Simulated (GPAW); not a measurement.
# Ge K-edge XANES of Rb2GeF6 (Fm-3m), part 2 of 2

Aim: the near-edge shape at the Ge K edge of Rb2GeF6 (Fm-3m), and what the core hole does to it.

GPAW 26.7.0; X-ray absorption from dipole matrix elements to empty bands, plane-wave PAW LDA.

So far. Step 2 (Ground state of the crystal): The mesh shows a gap of 6.12 eV, so the hole is first treated in a charged cell, without the excited electron. Step 3 (Spectrum without a core hole, Ge atom 3): Main maxima below 30 eV (height): 8.2 eV (4.11), 16.8 eV (0.60) and 22.6 eV (0.62). A K edge sees empty p states on the absorber.

### Step 5. Spectrum with FCH, Ge atom 3

The holes are 6.0 Å apart. In GPAW the data set carries the hole's charge, so charge=0 means a charged cell and charge=-1 a neutral one. The excited electron is left out and a uniform background balances the charge. After the field has converged, empty bands are computed with the density fixed and the dipole matrix elements are summed.

xas.py

```python
import numpy as np
from ase import Atoms
from ase.parallel import parprint, paropen
from gpaw import GPAW, PW, FermiDirac, Mixer, MixerDif, setup_paths
from gpaw.test import gen
setup_paths.insert(0, '.')
gen('Ge', name='fch1s', xcname='LDA', corehole=(1, 0, 1), write_xml=True)
from gpaw.mpi import world
world.barrier()

atoms = Atoms('Rb2GeF6',
    cell=[[0, 4.22133612, 4.22133612],
     [4.22133612, 0, 4.22133612],
     [4.22133612, 4.22133612, 0]],
    scaled_positions=[[0.25, 0.25, 0.25],
     [0.75, 0.75, 0.75],
     [0, 0, 0],
     [0.78544584, 0.21455416, 0.21455416],
     [0.21455416, 0.78544584, 0.78544584],
     [0.21455416, 0.21455416, 0.78544584],
     [0.21455416, 0.78544584, 0.21455416],
     [0.78544584, 0.21455416, 0.78544584],
     [0.78544584, 0.78544584, 0.21455416]],
    pbc=True)
atoms.calc = calc = GPAW(legacy_gpaw=True, mode=PW(500, force_complex_dtype=True), xc='LDA', setups={2: 'fch1s'},
    kpts={'size': (4, 4, 4), 'gamma': True}, occupations=FermiDirac(0.02),
    charge=0, mixer=Mixer(0.1, 5, 50), maxiter=150,
    convergence={'density': 0.0001, 'eigenstates': 1e-6}, txt='scf.txt')
energy = atoms.get_potential_energy() + calc.get_reference_energy()
ef = calc.get_fermi_level()
out = dict(energy=energy, fermi=ef, forces=atoms.get_forces().tolist())
parprint(f'all-electron energy {energy:.4f} eV, Fermi level {ef:.4f} eV')
ev = np.array([[calc.get_eigenvalues(k, s) for k in range(len(calc.get_ibz_k_points()))] for s in range(calc.get_number_of_spins())])
out['homo'], out['lumo'], out['counts'] = ev[ev < ef].max(), ev[ev > ef].min(), sorted(set((ev < ef).sum((0, 2)).tolist()))
out['filled'] = (ev[:, 0] < ef).sum(1).tolist()

from ase.units import Ha
from gpaw.xas import dipole_matrix_elements
nb = int(calc.get_number_of_electrons() / 2) + 92
top, nb = nb, nb + 8 + nb // 12
nscf = calc.fixed_density(kpts={'size': (4, 4, 4), 'gamma': True}, nbands=nb,
    convergence={'bands': top, 'eigenstates': 5e-3}, maxiter=60, txt='nscf.txt')
cell = atoms.cell.array
ops = [cell.T @ U.T @ np.linalg.inv(cell.T) for U in nscf.wfs.kd.symmetry.op_scc]
filled = [32]  # bands filled in the ground state, by spin
E = np.arange(-6, 34, 0.1)
fwhm = np.interp(E, [4, 25], [1.96, 3.5])
Y, X, zero, highest = 0, 0, 1e9, 1e9
for spin in range(nscf.get_number_of_spins()):
    wfs = nscf.wfs
    mine = wfs.bd.get_slice()  # this rank's bands
    A = dipole_matrix_elements(wfs.setups[2])
    eps = np.zeros((wfs.kd.nibzkpts, nb))
    d = np.zeros((3, A.shape[1], wfs.kd.nibzkpts, nb), complex)
    for kpt in wfs.kpt_u:
        if kpt.s == spin and 2 in kpt.P_ani:
            eps[kpt.k, mine] = kpt.eps_n * Ha
            d[:, :, kpt.k, mine] = (kpt.weight * wfs.nspins / 2) ** 0.5 * np.inner(A, kpt.P_ani[2])
    world.sum(eps)
    world.sum(d)
    T = np.einsum('amkn,bmkn->abkn', d, d.conj()).real
    T = sum(np.einsum('ai,ijkn,bj->abkn', R, T, R) for R in ops) / len(ops)
    empty = np.ones_like(eps, bool) & (np.arange(nb) >= filled[spin])
    zero, highest = min(zero, eps[empty].min()), min(highest, eps[:, top - 1].min())
    lines = [(eps, T, empty)] if spin == 0 else lines + [(eps, T, empty)]
for eps, T, empty in lines:
    f = np.einsum('aakn->akn', T).reshape(3, -1)
    x = eps.ravel() - zero
    w = np.interp(x, E, fwhm) / 2.35482
    g = np.exp(-0.5 * ((E[:, None] - x) / w) ** 2) / (w * (2 * np.pi) ** 0.5)
    Y = Y + (f * empty.ravel()) @ g.T
    X = X + (f * ~empty.ravel()) @ g.T
out.update(E=E.round(2).tolist(), xas=Y.tolist(), xes=X.tolist(), zero=zero, valid=highest - zero, nk=len(eps), nb=nb)
for i in range(0, len(E), 10):
    parprint(f'{E[i]:7.2f}', *(f'{v:10.3e}' for v in Y[:, i]))
import json
with paropen('out.json', 'w') as f:
    json.dump(out, f)
```

Command:

```console
$ OMP_NUM_THREADS=1 mpirun -n 4 gpaw python xas.py
```

Numbers of over 12 decimals in the logs are rounded to 6 here.

Log:

```text
Input parameters:
  convergence: {density: 0.0001,
                eigenstates: 1e-06}
  kpts: {gamma: True,
         size: (4, 4, 4)}
  maxiter: 150
  mixer: {backend: pulay,
          beta: 0.1,
          method: separate,
          nmaxold: 5,
          weight: 50}
  mode: {ecut: 500.0,
         force_complex_dtype: True,
         name: pw}
  occupations: {fixmagmom: False,
                name: fermi-dirac,
                width: 0.02}
  setups: {2: fch1s}

Initialize ...

[... PAW data sets ...]

Reference energy: -224098.696747  # eV

Spin-paired calculation

[... convergence settings ...]
Symmetries present (total): 48
  [... symmetry matrices ...]

64 k-points: 4 x 4 x 4 Monkhorst-Pack grid + [1/8,1/8,1/8]
8 k-points in the irreducible part of the Brillouin zone
       k-points in crystal coordinates                weights
   0:     0.00000000    0.00000000    0.00000000          1/64
   1:     0.25000000    0.25000000    0.00000000          6/64
   2:     0.25000000    0.25000000    0.25000000          8/64
   3:     0.50000000    0.25000000   -0.25000000          6/64
   4:     0.50000000    0.25000000    0.25000000         12/64
   5:     0.50000000    0.50000000    0.00000000          3/64
   6:     0.50000000    0.50000000    0.25000000         24/64
   7:     0.50000000    0.50000000    0.50000000          4/64

Wave functions: Plane wave expansion
  Cutoff energy: 500.000 eV
  Number of coefficients (min, max): 3803, 3839
  Pulay-stress correction: 0.000000 eV/Ang^3 (de/decut=0.000000)
  Using FFTW library
  Wavefunction extrapolation:
    Improved wavefunction reuse through dual PAW basis

Occupation numbers: Fermi-Dirac:
  width: 0.0200  # eV

Eigensolver
   Davidson(niter=2)

Densities:
  Coarse grid: 32*32*32 grid
  Fine grid: 64*64*64 grid
  Total Charge: 1.000000

Density mixing:
  Method: separate
  Backend: pulay
  Linear mixing parameter: 0.1
  old densities: 5
  Width of damping distribution: 1.1
  Damping of long wavelength oscillations: 50

[... Hamiltonian set-up ...]
Number of atoms: 9
Number of atomic orbitals: 38
Number of bands in calculation: 38
Number of valence electrons: 64
Bands to converge: occupied

... initialized

Initializing position-dependent things.

Density initialized from atomic densities
Creating initial wave functions:
  38 bands from LCAO basis set

                           Rb
                    F

                      F
              F           F

                   F
                    F
              Rb

       Ge

Atomic positions and initial magnetic moments

Positions:
   0 Rb     2.110668    2.110668    2.110668    ( 0.0000,  0.0000,  0.0000)
   1 Rb     6.332004    6.332004    6.332004    ( 0.0000,  0.0000,  0.0000)
   2 Ge     0.000000    0.000000    0.000000    ( 0.0000,  0.0000,  0.0000)
   3 F      1.811410    4.221336    4.221336    ( 0.0000,  0.0000,  0.0000)
   4 F      6.631262    4.221336    4.221336    ( 0.0000,  0.0000,  0.0000)
   5 F      4.221336    4.221336    1.811410    ( 0.0000,  0.0000,  0.0000)
   6 F      4.221336    1.811410    4.221336    ( 0.0000,  0.0000,  0.0000)
   7 F      4.221336    6.631262    4.221336    ( 0.0000,  0.0000,  0.0000)
   8 F      4.221336    4.221336    6.631262    ( 0.0000,  0.0000,  0.0000)

Unit cell:
           periodic     x           y           z      points  spacing
  1. axis:    yes    0.000000    4.221336    4.221336    32     0.1523
  2. axis:    yes    4.221336    0.000000    4.221336    32     0.1523
  3. axis:    yes    4.221336    4.221336    0.000000    32     0.1523

  Lengths:   5.969871   5.969871   5.969871
  Angles:   60.000000  60.000000  60.000000

Effective grid spacing dv^(1/3) = 0.1662

iter:   1   -59.038108
iter:   2   -57.661585   -1.59  -1.18
iter:   3   -55.982940   -0.79  -1.26
iter:   4   -55.914424   -1.50  -1.50
iter:   5   -55.817786   -1.84  -1.76
iter:   6   -55.796335   -3.43  -2.23
iter:   7   -55.791870c  -2.85  -2.53
iter:   8   -55.790610c  -4.80  -2.89
iter:   9   -55.789412c  -3.55  -2.98
iter:  10   -55.789365c  -5.88  -3.53
iter:  11   -55.789377c  -5.43  -3.72
iter:  12   -55.789349c  -5.50  -3.80
iter:  13   -55.789370c  -5.43  -4.12c
iter:  14   -55.789346c  -5.72  -3.86
iter:  15   -55.789346c  -6.67c -4.72c

Converged after 15 iterations.

Dipole moment: (-0.000000, 0.000000, 0.000000) |e|*Ang

Energy contributions relative to reference atoms: (reference = -224098.696747)

Kinetic:         +7.645831
Potential:      -22.485175
External:        +0.000000
XC:             -42.327031
Entropy (-ST):   -0.000000
Local:           +1.377029
SIC:             +0.000000
--------------------------
Free energy:    -55.789346
Extrapolated:   -55.789346

Showing only first 2 kpts
 Kpt  Band  Eigenvalues  Occupancy
  0    30     -1.70465    2.00000
  0    31     -1.70464    2.00000
  0    32      3.08428    0.00000
  0    33      7.71051    0.00000

  1    30     -1.78637    2.00000
  1    31     -1.70995    2.00000
  1    32      3.44332    0.00000
[...]
Fermi level: -0.68558

Gap: 4.789 eV
Transition (v -> c):
  (s=0, k=0, n=31, [0.00, 0.00, 0.00]) -> (s=0, k=0, n=32, [0.00, 0.00, 0.00])
No difference between direct/indirect transitions

Forces in eV/Ang:
  0 Rb    0.00000   -0.00000    0.00000
  1 Rb    0.00000   -0.00000    0.00000
  2 Ge    0.00000    0.00000    0.00000
  3 F    -1.63493   -0.00000   -0.00000
  4 F     1.63493   -0.00000    0.00000
  5 F     0.00000    0.00000   -1.63493
  6 F    -0.00000   -1.63493    0.00000
  7 F     0.00000    1.63493    0.00000
  8 F     0.00000    0.00000    1.63493
Scalar-relativistic atomic LDA calculation for Ge (Germanium, Z=32)
Core hole in 1s state (1s occupation: 1.0)
600 radial gridpoints.
|------------------------------------------------|
|------------------------------------------------|
[... the atom generator's iteration count ...]

Energy contributions:
-------------------------
Kinetic:    +1710.844898
XC:           -67.597811
Potential:  -3329.726068
-------------------------
Total:      -1686.478981

state      eigenvalue         ekin         rmax
-----------------------------------------------
1s^1.0 :  -416.103699   523.355709        0.031
2s^2.0 :   -53.782400   103.896801        0.173
2p^6.0 :   -48.117020   102.755257        0.137
3s^2.0 :    -7.160435    24.110857        0.528
3p^6.0 :    -5.251718    22.074494        0.522
3d^10.0:    -1.883494    17.161147        0.474
4s^2.0 :    -0.854104     3.249899        1.605
4p^2.0 :    -0.499182     2.192049        1.892
-----------------------------------------------
(units: Bohr and Hartree)

Generating PAW setup
Kinetic energy of the core from tauc = 1717.033517
Cutoffs:
rc(s)=1.900
rc(p)=1.900
rc(d)=1.900
rc(vbar)=1.710
rc(comp)=1.900
rc(nct)=1.900

Kinetic energy of the core states: 1699.961004
Charge: 1.0
Core electrons: 27.0
Valence electrons: 4.0
Pseudo-core charge: 1.602677
Shape function alpha=2.770
Pseudo-electron charge 5.996832
state    eigenvalue         norm
--------------------------------
4s(2) :    -0.854104     1.171742
*s    :     0.145896
4p(2) :    -0.499182     1.025335
*p    :     0.500818
*d    :     0.000000
--------------------------------

Diagonalizing with gridspacing h=0.050

state   all-electron     PAW
-------------------------------
4s:      -0.854104    -0.854489
4p:      -0.499182    -0.499521
*d:                   -0.122195
*f:                   -0.020524
-------------------------------
all-electron energy -224154.4861 eV, Fermi level -0.6856 eV
[...]
31.00  9.225e-08  9.225e-08  9.225e-08
  32.00  9.041e-08  9.041e-08  9.041e-08
  33.00  8.453e-08  8.453e-08  8.453e-08
```

The job ended after 13 s (4 MPI ranks of Intel Xeon 6975P-C (Granite Rapids), shared host; peak memory 0.31 GiB).

The Ge K spectrum, Ge atom 3, full core hole (charged cell) (energy from the lowest empty level; intensity scaled to a mean of 1 over the first 20 eV):

| E (eV) | intensity |
| --- | --- |
| -2.0 | 0.00 |
| -1.4 | 0.00 |
| -0.8 | 0.00 |
| -0.2 | 0.00 |
| 0.4 | 0.00 |
| 1.0 | 0.00 |
| 1.6 | 0.00 |
| 2.2 | 0.01 |
| 2.8 | 0.06 |
| 3.4 | 0.31 |
| 4.0 | 1.04 |
| 4.6 | 2.40 |
| 5.2 | 3.88 |
| 5.8 | 4.50 |
| 6.4 | 3.95 |
| 7.0 | 2.99 |
| 7.6 | 2.33 |
| 8.2 | 1.97 |
| 8.8 | 1.68 |
| 9.4 | 1.32 |
| 10.0 | 0.91 |
| 10.6 | 0.55 |
| 11.2 | 0.33 |
| 11.8 | 0.24 |
| 12.4 | 0.22 |
| 13.0 | 0.23 |
| 13.6 | 0.26 |
| 14.2 | 0.29 |
| 14.8 | 0.33 |
| 15.4 | 0.35 |
| 16.0 | 0.36 |
| 16.6 | 0.37 |
| 17.2 | 0.39 |
| 17.8 | 0.41 |
| 18.4 | 0.44 |
| 19.0 | 0.44 |
| 19.6 | 0.43 |
| 20.2 | 0.41 |
| 20.8 | 0.39 |
| 21.4 | 0.39 |
| 22.0 | 0.41 |
| 22.6 | 0.44 |
| 23.2 | 0.49 |
| 23.8 | 0.51 |
| 24.4 | 0.51 |
| 25.0 | 0.49 |
| 25.6 | 0.46 |
| 26.2 | 0.44 |
| 26.8 | 0.44 |
| 27.4 | 0.45 |
| 28.0 | 0.46 |
| 28.6 | 0.47 |
| 29.2 | 0.48 |
| 29.8 | 0.48 |
| 30.4 | 0.47 |
| 31.0 | 0.47 |
| 31.6 | 0.46 |

Main maxima below 30 eV (height): 5.8 eV (4.50) and 24.0 eV (0.52). 

### Step 6. Excitation energy, Ge atom 3

With the excited electron kept in the cell the system stays neutral, and the energy difference is an excitation energy by itself. In a small cell that electron takes up a good share of the lowest empty band, or all of one, which shifts the value from the true onset. Here the hole and the electron are spin-polarised, as in the real final state.

Changed against the first core-hole run: core hole from spin-paired to spin-polarised, with the smearing that suits a partly filled band.

scf.py

```python
import numpy as np
from ase import Atoms
from ase.parallel import parprint, paropen
from gpaw import GPAW, PW, FermiDirac, Mixer, MixerDif, setup_paths
from gpaw.test import gen
setup_paths.insert(0, '.')
gen('Ge', name='fch1s', xcname='LDA', corehole=(1, 0, 1), write_xml=True)
from gpaw.mpi import world
world.barrier()

atoms = Atoms('Rb2GeF6',
    cell=[[0, 4.22133612, 4.22133612],
     [4.22133612, 0, 4.22133612],
     [4.22133612, 4.22133612, 0]],
    scaled_positions=[[0.25, 0.25, 0.25],
     [0.75, 0.75, 0.75],
     [0, 0, 0],
     [0.78544584, 0.21455416, 0.21455416],
     [0.21455416, 0.78544584, 0.78544584],
     [0.21455416, 0.21455416, 0.78544584],
     [0.21455416, 0.78544584, 0.21455416],
     [0.78544584, 0.21455416, 0.78544584],
     [0.78544584, 0.78544584, 0.21455416]],
    magmoms=[0.0, 0.0, 1.0, 0.0, 0.0, 0.0, 0.0, 0.0, 0.0],
    pbc=True)
atoms.calc = calc = GPAW(legacy_gpaw=True, mode=PW(500, force_complex_dtype=True), xc='LDA', setups={2: 'fch1s'},
    kpts={'size': (4, 4, 4), 'gamma': True}, occupations=FermiDirac(0.04),
    charge=-1, mixer=MixerDif(0.1, 5, 50), maxiter=150,
    convergence={'density': 0.0001, 'eigenstates': 1e-6}, txt='scf.txt')
energy = atoms.get_potential_energy() + calc.get_reference_energy()
ef = calc.get_fermi_level()
out = dict(energy=energy, fermi=ef, forces=atoms.get_forces().tolist(), magmoms=atoms.get_magnetic_moments().tolist())
parprint(f'all-electron energy {energy:.4f} eV, Fermi level {ef:.4f} eV')
ev = np.array([[calc.get_eigenvalues(k, s) for k in range(len(calc.get_ibz_k_points()))] for s in range(calc.get_number_of_spins())])
out['homo'], out['lumo'], out['counts'] = ev[ev < ef].max(), ev[ev > ef].min(), sorted(set((ev < ef).sum((0, 2)).tolist()))
out['filled'] = (ev[:, 0] < ef).sum(1).tolist()
import json
with paropen('out.json', 'w') as f:
    json.dump(out, f)
```

Command:

```console
$ OMP_NUM_THREADS=1 mpirun -n 4 gpaw python scf.py
```

Log:

```text
Input parameters:
  charge: -1
  convergence: {density: 0.0001,
                eigenstates: 1e-06}
  kpts: {gamma: True,
         size: (4, 4, 4)}
  maxiter: 150
  mixer: {backend: pulay,
          beta: 0.1,
          method: difference,
          nmaxold: 5,
          weight: 50}
  mode: {ecut: 500.0,
         force_complex_dtype: True,
         name: pw}
  occupations: {fixmagmom: False,
[...]
4s(2) :    -0.854104     1.171742
*s    :     0.145896
4p(2) :    -0.499182     1.025335
*p    :     0.500818
*d    :     0.000000
--------------------------------

Diagonalizing with gridspacing h=0.050

state   all-electron     PAW
-------------------------------
4s:      -0.854104    -0.854489
4p:      -0.499182    -0.499521
*d:                   -0.122195
*f:                   -0.020524
-------------------------------
all-electron energy -224183.4986 eV, Fermi level 4.6082 eV
[key lines of the parts left out:]
Converged after 14 iterations.
Dipole moment: (-0.000000, 0.000000, 0.000000) |e|*Ang
Free energy:    -84.809551
Fermi level: 4.60823
```

Wall time 11 s (4 MPI ranks); peak memory 0.31 GiB; 42 s of CPU time.

### Step 7. Spectrum with FCH, Ge atom 3

This attempt departs from the first core-hole run: mixing parameter to 0.9 and limit of SCF steps to 70.

xas.py, as its differences from that of step 5:

```diff
@@ -26,3 +26,3 @@
     kpts={'size': (4, 4, 4), 'gamma': True}, occupations=FermiDirac(0.02),
-    charge=0, mixer=Mixer(0.1, 5, 50), maxiter=150,
+    charge=0, mixer=Mixer(0.9, 5, 50), maxiter=70,
     convergence={'density': 0.0001, 'eigenstates': 1e-6}, txt='scf.txt')
@@ -40,3 +40,3 @@
 top, nb = nb, nb + 8 + nb // 12
-nscf = calc.fixed_density(kpts={'size': (4, 4, 4), 'gamma': True}, nbands=nb,
+nscf = calc.fixed_density(kpts={'size': (3, 3, 3), 'gamma': True}, nbands=nb,
     convergence={'bands': top, 'eigenstates': 5e-3}, maxiter=60, txt='nscf.txt')
```

Command:

```console
$ OMP_NUM_THREADS=1 mpirun -n 4 gpaw python xas.py
```

Log:

```text
Input parameters:
  convergence: {density: 0.0001,
                eigenstates: 1e-06}
  kpts: {gamma: True,
         size: (4, 4, 4)}
  maxiter: 70
  mixer: {backend: pulay,
          beta: 0.9,
          method: separate,
          nmaxold: 5,
          weight: 50}
  mode: {ecut: 500.0,
         force_complex_dtype: True,
         name: pw}
  occupations: {fixmagmom: False,
                name: fermi-dirac,
[...]
*p    :     0.500818
*d    :     0.000000
--------------------------------

Diagonalizing with gridspacing h=0.050

state   all-electron     PAW
-------------------------------
4s:      -0.854104    -0.854489
4p:      -0.499182    -0.499521
*d:                   -0.122195
*f:                   -0.020524
-------------------------------
all-electron energy -224154.4861 eV, Fermi level 1.2269 eV
[...]
32.00  8.624e-08  8.624e-08  8.624e-08
  33.00  8.292e-08  8.292e-08  8.292e-08
[key lines of the parts left out:]
Converged after 9 iterations.
Dipole moment: (-0.000000, 0.000000, 0.000000) |e|*Ang
Free energy:    -55.789346
Fermi level: 1.22692
```

The job ended after 9 s (4 MPI ranks; peak memory 0.3 GiB; 35 s of CPU time).

The risk here was that the mixing parameter is far too large, yet the run reaches the same energy as before to within 5 meV: the setting changed the path, not the result.

This run also has another mesh (3×3×3 against 4×4×4), so the 1 % r.m.s. difference can't be laid on the changed setting alone. The highest intensity below 24 eV stays at 5.8 eV.

### Step 8. What the core hole does

Both curves are counted from their own zero, so only the shift of weight within the empty states shows.

| E (eV) | no hole | FCH |
| --- | --- | --- |
| -2.0 | 0.00 | 0.00 |
| -1.0 | 0.00 | 0.00 |
| 0.0 | 0.00 | 0.00 |
| 1.0 | 0.01 | 0.00 |
| 2.0 | 0.04 | 0.00 |
| 3.0 | 0.23 | 0.11 |
| 4.0 | 0.57 | 1.04 |
| 5.0 | 0.91 | 3.44 |
| 6.0 | 1.34 | 4.42 |
| 7.0 | 2.63 | 2.99 |
| 8.0 | 4.07 | 2.07 |
| 9.0 | 3.26 | 1.57 |
| 10.0 | 1.52 | 0.91 |
| 11.0 | 0.69 | 0.38 |
| 12.0 | 0.49 | 0.22 |
| 13.0 | 0.53 | 0.23 |
| 14.0 | 0.57 | 0.28 |
| 15.0 | 0.56 | 0.34 |
| 16.0 | 0.58 | 0.36 |
| 17.0 | 0.60 | 0.38 |
| 18.0 | 0.54 | 0.42 |
| 19.0 | 0.47 | 0.44 |
| 20.0 | 0.45 | 0.42 |
| 21.0 | 0.52 | 0.39 |
| 22.0 | 0.60 | 0.41 |
| 23.0 | 0.61 | 0.47 |
| 24.0 | 0.56 | 0.52 |
| 25.0 | 0.52 | 0.49 |
| 26.0 | 0.53 | 0.45 |
| 27.0 | 0.55 | 0.44 |
| 28.0 | 0.55 | 0.46 |
| 29.0 | 0.55 | 0.48 |
| 30.0 | 0.55 | 0.47 |
| 31.0 | 0.54 | 0.47 |
| 32.0 | 0.50 | 0.46 |

With each curve scaled to its own mean, the area from −2 to 6 eV with the hole is 6.9 against 2.4, and the centre of weight from −1 to 20 eV moves by -1.5 eV, while the pattern of peaks shifts by -2.0 eV: the hole pulls the absorber's empty states down.

### Step 9. Summary of results

```
absorber and edge             : Ge K, atom 3 of the ground-state input (counted from 1)
surroundings                  : 6 F at 1.81 Å (octahedral, site symmetry m-3m)
highest intensity below 24 eV : 5.8 eV above the zero, height 4.50
```

What this shows: The Ge K edge of atom 3, with 6 F at 1.81 Å (octahedral, site symmetry m-3m), has its highest intensity of the first 24 eV at 5.8 eV above the zero, 4.5 times the mean level of the first 20 eV (Gaussian full width 1.96 eV up to 4 eV, rising linearly to 3.5 eV at 25 eV). With each curve scaled to its own mean, the area from −2 to 6 eV with the hole is 6.9 against 2.4, and the centre of weight from −1 to 20 eV moves by -1.5 eV, while the pattern of peaks shifts by -2.0 eV: the hole pulls the absorber's empty states down. The script folds with a Gaussian, whereas the core hole's own line is a Lorentzian, so the onset is too steep and the first peak too high. The holes are only 6.0 Å apart, so the shape is probably not converged with cell size; no larger cell was run here. The mesh is coarse (0.32 Å⁻¹ between points), so small maxima may be mesh ripples. The structure is a computed Materials Project entry and may be a hypothetical form.

[Banner, clock and machine lines of the logs are left out without a mark of their own.]

[Logs are printed without paths, hosts, clocks, repeated set-up lines and the standing remarks that a program may print on its own settings, such as how far it seeks lower states.]

[Hosts, paths, dates, database ids (printed as entryN), source tags and the programs' standing remarks are cut or masked in the printed files.]

[Lists of maxima count a maximum above −3 eV only where it reaches 4 % of the highest in the window and stands out from its surroundings by 2 % of it (1.5 % where it reaches 55 %); shoulders and weaker maxima are passed over, and of the rest the first, up to two pre-edge ones and the few strongest are named.]
